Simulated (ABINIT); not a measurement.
# Beyond one shot: SnS2 (Berndtite-2T), part 4 of 4

How far does self-consistency move the gap of SnS2 (Berndtite-2T)?

ABINIT 10.8.3; PBE and many-body steps on it, plane waves. Known limits of the many-body steps: not at the basis limit; no spin-orbit coupling; coarse k mesh.

So far. Step 20 (Self-consistent COHSEX, cycle 6): Against the cycle before, the gap moves by −0.016 eV.

The database entry behind the starting cell differs from later determinations by our own check (c about 0.5 % short), so it need not match the best structure at ambient conditions.

**22. Screening, 3×3×2 mesh, 126 bands, screening to 136.1 eV**

This step: RPA screening on PBE from quasiparticle energies and orbitals, plane waves, norm-conserving pseudopotentials.

run.abi

```
acell 3*1.0 Angstrom
rprim 
  3.639000000016 -0.000000000004 0.000000000000
  -1.819500000005 3.151466444388 0.000000000000
  0.000000000000 0.000000000000 5.868000000000
ntypat 2
znucl 50 16
natom 3
typat 1 2 2
xred 
  0.000000000000 0.000000000000 0.000000000000
  0.333333333333 0.666666666667 0.250000000000
  0.666666666667 0.333333333333 0.750000000000
pp_dirpath "pseudos"
pseudos "Sn.upf, S.upf"
ecut 38
ngkpt 3 3 2
nshiftk 1
shiftk 0 0 0
kptopt 1
chksymbreak 0
istwfk *1
occopt 1
irdwfk 1
optdriver 3
nband 126
ecuteps 5
inclvkb 2
awtr 1
symchi 1
gwcalctyp 27
nfreqre 1
nfreqim 0
irdqps 1
nqptdm 5
qptdm 
  0.3333333333 0.0000000000 0.0000000000
  0.3333333333 0.3333333333 0.0000000000
  0.0000000000 0.0000000000 0.5000000000
  0.3333333333 0.0000000000 0.5000000000
  0.3333333333 0.3333333333 0.5000000000
indata_prefix "in"
outdata_prefix "out"
tmpdata_prefix "tmp"
```

mrgscr.stdin

```
2
merged
q0_SCR
out_SCR
1
```

Launch:

```
$ OMP_NUM_THREADS=1 mpirun -n 8 abinit run.abi > log; mrgscr < mrgscr.stdin
```

Numbers of over 12 decimals in the logs are rounded to 6 here.

Log:

```text
.Version 10.8.3 of ABINIT. v10.8.2 released Aug 2026.

 Symmetries : space group P-3 m 1 (#164); Bravais hP (primitive hexag.)
[... echo of the input left out ...]
== DATASET  1 ==================================================================
-   mpi_nproc: 8, omp_nthreads: 1 (-1 if OMP is not activated)

--- !DatasetInfo
iteration_state: {dtset: 1, }
dimensions: {natom: 3, nkpt: 6, mband: 126, nsppol: 1, nspinor: 1, nspden: 1, mpw: 5155, }
cutoff_energies: {ecut:  38.0, pawecutdg:  -1.0, }
[...]
q-point number  1        q = ( 0.333333, 0.000000, 0.000000) [r.l.u.]
--------------------------------------------------------------------------------
[... chi0 elements left out ...]
  Average fulfillment of the sum rule on Im[epsilon] for q-point    2 :     73.70  [%]

--------------------------------------------------------------------------------
  q-point number  2        q = ( 0.333333, 0.333333, 0.000000) [r.l.u.]
--------------------------------------------------------------------------------
[... chi0 elements left out ...]
  Average fulfillment of the sum rule on Im[epsilon] for q-point    3 :     70.64  [%]

 [... 3 further q-points ...]
```

Wall time 8.1 s (8 MPI ranks of AMD EPYC 7B13 (Zen 3), shared host); peak memory 1.3 GiB.

This step gave:

- plasma frequency: 26.39 eV
- plane waves in the screening matrix: 245

This screening reads the quasiparticle levels of the cycle before.

**23. Self-consistent COHSEX, cycle 7**

This step: self-consistent COHSEX on PBE, plane waves, norm-conserving pseudopotentials.

Edit run.abi of step 22 so:

```diff
@@ -24,14 +24,10 @@
 irdwfk 1
-optdriver 3
+optdriver 4
 nband 126
-ecuteps 5
-inclvkb 2
-awtr 1
-symchi 1
 gwcalctyp 27
-nfreqre 1
-nfreqim 0
-irdqps 1
-nqptdm 5
-qptdm 
+ecutsigx 38
+symsigma 0
+nkptgw 6
+kptgw 
+  0.0000000000 0.0000000000 0.0000000000
   0.3333333333 0.0000000000 0.0000000000
@@ -41,2 +37,13 @@
   0.3333333333 0.3333333333 0.5000000000
+bdgw 
+  12 31
+  12 31
+  12 31
+  12 31
+  12 31
+  12 31
+ecuteps 5
+irdscr 1
+irdqps 1
+rhoqpmix 0.3
 indata_prefix "in"
```

Launch:

```
$ OMP_NUM_THREADS=1 mpirun -n 8 abinit run.abi > log
```

Log:

```text
.Version 10.8.3 of ABINIT. v10.8.2 released Aug 2026.

 Symmetries : space group P-3 m 1 (#164); Bravais hP (primitive hexag.)
[... echo of the input left out ...]
== DATASET  1 ==================================================================
-   mpi_nproc: 8, omp_nthreads: 1 (-1 if OMP is not activated)

--- !DatasetInfo
iteration_state: {dtset: 1, }
dimensions: {natom: 3, nkpt: 6, mband: 126, nsppol: 1, nspinor: 1, nspden: 1, mpw: 5155, }
cutoff_energies: {ecut:  38.0, pawecutdg:  -1.0, }
[...]
.  kptgw no:  4; Maximum DeltaE = (   0.005   0.000) for band index: 16
.  kptgw no:  5; Maximum DeltaE = (   0.004  -0.000) for band index: 15
.  kptgw no:  6; Maximum DeltaE = (  -0.003   0.000) for band index: 10

== END DATASET(S) ==============================================================
================================================================================

 -outvars: echo values of variables after computation  --------
           etotal      0.0000000000E+00
            nband         126
             nkpt           6
          spgroup         164
 [... the other variables as echoed above ...]

 Calculation completed.
```

It took 16 s on 8 MPI ranks; peak memory 2.5 GiB.

Numbers from this step:

```
quasiparticle gap on the mesh                         : 3.621 eV
gap of the density functional on the mesh             : 1.903 eV
k of the valence top                                  : 0, 0, 0
k of the conduction bottom                            : 0.3333, 0, 0.5
least direct quasiparticle gap on the computed points : 3.721 eV
```

Against the cycle before, the gap moves by −0.011 eV.

**24. Side by side**

Times are wall times on 8 MPI ranks of AMD EPYC 7B13 (Zen 3), shared host, good to a factor of about two. A run's time includes the screening step that it read.

| run | mesh | bands | screening cutoff (eV) | DFT gap (eV) | gap on the mesh (eV) | direct (eV) | ε∞ used | time |
| --- | --- | --- | --- | --- | --- | --- | --- | --- |
| G0W0 | 3×3×2 | 126 | 136.1 | 1.903 | 2.796 | 2.882 | 11.03 | 19 s |
| self-consistent COHSEX, cycle 1 | 3×3×2 | 126 | 136.1 | 1.903 | 3.407 | 3.465 | 11.03 | 27 s |
| self-consistent COHSEX, cycle 2 | 3×3×2 | 126 | 136.1 | 1.903 | 3.706 | 3.772 | 8.44 | 29 s |
| self-consistent COHSEX, cycle 3 | 3×3×2 | 126 | 136.1 | 1.903 | 3.711 | 3.783 | 8.10 | 29 s |
| self-consistent COHSEX, cycle 4 | 3×3×2 | 126 | 136.1 | 1.903 | 3.675 | 3.757 | 8.09 | 29 s |
| self-consistent COHSEX, cycle 5 | 3×3×2 | 126 | 136.1 | 1.903 | 3.648 | 3.739 | 8.13 | 29 s |
| self-consistent COHSEX, cycle 6 | 3×3×2 | 126 | 136.1 | 1.903 | 3.632 | 3.729 | 8.15 | 29 s |
| self-consistent COHSEX, cycle 7 | 3×3×2 | 126 | 136.1 | 1.903 | 3.621 | 3.721 | 8.16 | 30 s |

**25. Results**

```
G0W0                            : 2.796 eV
self-consistent COHSEX, cycle 1 : 3.407 eV
self-consistent COHSEX, cycle 2 : 3.706 eV
self-consistent COHSEX, cycle 3 : 3.711 eV
self-consistent COHSEX, cycle 4 : 3.675 eV
self-consistent COHSEX, cycle 5 : 3.648 eV
self-consistent COHSEX, cycle 6 : 3.632 eV
self-consistent COHSEX, cycle 7 : 3.621 eV
known limits                    : not at the basis limit; no spin-orbit coupling; coarse k mesh
```

**Reading.** Only the bands that the input lists are updated; the others, empty or deep, keep the functional's energies or take a rigid shift. Self-consistent COHSEX ends at 3.62 eV, +0.83 eV from G0W0, after 7 cycles that took 3.2 min beside the first screening; the last moved the gap by 0.011 eV. Bands and cutoff are finite, so the gap is not at the basis limit. The miss can reach some tenths of an eV and take either sign; the mesh is an error of its own. A denser mesh or path gives a starting gap of 1.42 eV: the GW mesh misses a band edge, so its gaps are not the fundamental one. The 3×3×2 mesh is coarse for this cell, which bears on the long-range parts of exchange and screening. In the updated screening the q = 0 part is built from Kohn-Sham bands under a rigid shift, the other q from the quasiparticle levels. The many-body steps are scalar-relativistic: spin-orbit coupling is not in them.

[Paths, hosts, dates, memory and timing lines, banners, echoed tables and standing remarks are left out of the program output.]

[Logs are printed without paths, hosts, clocks, repeated set-up lines and the standing remarks that a program may print on its own settings, such as how far it seeks lower states.]

[Runs of the session that timed out or met a known fault of the program may be left out.]

[Hosts, paths, dates, database ids (printed as entryN), source tags and the programs' standing remarks are cut or masked in the printed files.]

[G0W0 gaps are taken among the corrected bands and points alone; a level outside them can change the order at an edge.]

[Where the unnamed code stands beside ABINIT at settings called matched, ABINIT's density can come from a denser mesh and the files from another edition; pairs whose starting gaps differed by over 0.03 eV were left out, so agreement reads better than it is.]
